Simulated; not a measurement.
## RbCl (Fm-3m): heat capacity C_V against temperature, fitted and tested on a withheld row

The database entry behind the starting cell differs from later determinations by our own check (about 0.5 % short), so it need not match the best structure at ambient conditions.

System: RbCl (Fm-3m), 1 Rb and 1 Cl in the cell. Cell as run: a = 4.736, b = 4.736, c = 4.736 Å, angles 60.0, 60.0, 60.0°, 2 atoms. From the study “RbCl (Fm-3m): from the cell to its phonons”.

Method: DFT PBE, scalar-relativistic, plane waves, PAW. Settings shared by all rows: cutoff 420 eV, 8×8×8 k-mesh, 4×4×4 q-mesh, fixed occupations. Without the field, the optical modes at Γ form one degenerate level at 102 cm⁻¹. With the macroscopic field of the longitudinal modes the top of the zone-centre spectrum lies at 161 cm⁻¹, against 102 cm⁻¹ without it. These are harmonic frequencies at zero temperature: anharmonic shifts, linewidths and thermal expansion are left out.

Harmonic thermodynamic functions per atom, from the density of states. Interpolated from a 4×4×4 q mesh.

Results; the value marked ? is withheld:

| temperature (K) | heat capacity C_V (J/mol-atom/K) |
| --- | --- |
| 0 | 0.00 |
| 50 | 15.54 |
| 100 | 21.82 |
| 200 | 24.09 |
| 300 | ? |
| 400 | 24.72 |
| 500 | 24.80 |
| 600 | 24.84 |
| 700 | 24.87 |
| 800 | 24.89 |
| 900 | 24.90 |
| 1000 | 24.90 |

Q: Fit the rows given and predict the heat capacity C_V at temperature = 300 K.

**Law.** At high temperature the harmonic heat capacity approaches 3R as C_V = 3R (1 − Θ²/20T² + b/T⁴), a parabola in 1/T², with Θ the second-moment Debye temperature. Only rows above 0.85 × 3R are used. In symbols, C_V = c0 + c1 w + c2 w², w = 10⁴/T², with heat capacity C_V in J/mol-atom/K.

**Fit.** Least squares on 9 rows gives c0 = 24.9396, c1 = -3.4957 and c2 = 0.37612.

| temperature (K) | w | computed | fit | computed − fit |
| --- | --- | --- | --- | --- |
| 100 | 1 | 21.82 | 21.820 | 0.000 |
| 200 | 0.25 | 24.09 | 24.089 | 0.001 |
| 400 | 0.0625 | 24.72 | 24.723 | -0.003 |
| 500 | 0.04 | 24.80 | 24.800 | 0.000 |
| 600 | 0.027778 | 24.84 | 24.843 | -0.003 |
| 700 | 0.020408 | 24.87 | 24.868 | 0.002 |
| 800 | 0.015625 | 24.89 | 24.885 | 0.005 |
| 900 | 0.012346 | 24.90 | 24.897 | 0.003 |
| 1000 | 0.01 | 24.90 | 24.905 | -0.005 |

The intercept, 24.94, stands against 3R = 24.94 J/(mol K). From the linear term, Θ = √(−20 × 10⁴ c1 / c0) = 167 K.

**Prediction.** At temperature = 300 K, w = 0.11111, so the law predicts 24.556 J/mol-atom/K. The computed value is 24.56 J/mol-atom/K, within one unit of its last digit of the prediction. The row lies between fitted rows, so this is an interpolation. The miss is of the size of the rounding of the printed values.

Run time: 89 s on 4 threads of Arm Neoverse V1, shared host (DFPT phonons, PBE, RbCl, 2 atoms, k-mesh 8×8×8, cutoff 420 eV, q-mesh 4×4×4).

[Hosts, paths, dates, database ids (printed as entryN), source tags and the programs' standing remarks are cut or masked in the printed files.]
